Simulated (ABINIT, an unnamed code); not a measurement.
# Calculated records

```
KF (Carobbiite): modes at Γ and the response to a field
1.0
    -2.58003    0.00000    2.58003
     0.00000    2.58003    2.58003
    -2.58003    2.58003    0.00000
K F
1 1
Direct
  0.00000 0.00000 0.00000
  0.50000 0.50000 0.50000
# method: DFT LDA, scalar-relativistic, plane waves, PseudoDojo norm-conserving pseudopotentials
# program: ABINIT 10.8.3
# settings of one run: cutoff 34 Ha, 8×8×8 k-mesh, nonlocal form spherical harmonics, fixed occupations, q point (0, 0, 0), field response on, tolvrs 1.00e-10
# cost: 4 runs, 7.8 min in all on 2 MPI ranks of Arm Neoverse V2, shared host (the runs of this entry)
# notes: These are harmonic frequencies at zero temperature: anharmonic shifts and linewidths and thermal expansion are left out. A run on a mesh of wavevectors was begun and cut off at its time limit; it is not shown, and nothing is said of wavevectors that it left out.
# space group after relaxation: Fm-3m
# volume per atom: 17.2 Å³
# highest optical zone-centre mode (no LO-TO term): 210.4 cm⁻¹
# mean high-frequency dielectric constant: 2.09
# largest Born charge in size (third of the trace): 1.15 e
```

[Host names and launcher messages were left out of these logs when they were recorded.]

[Logs are printed without paths, hosts, clocks, repeated set-up lines and the standing remarks that a program may print on its own settings, such as how far it seeks lower states.]

[Hosts, paths, dates, database ids (printed as entryN), source tags and the programs' standing remarks are cut or masked in the printed files.]
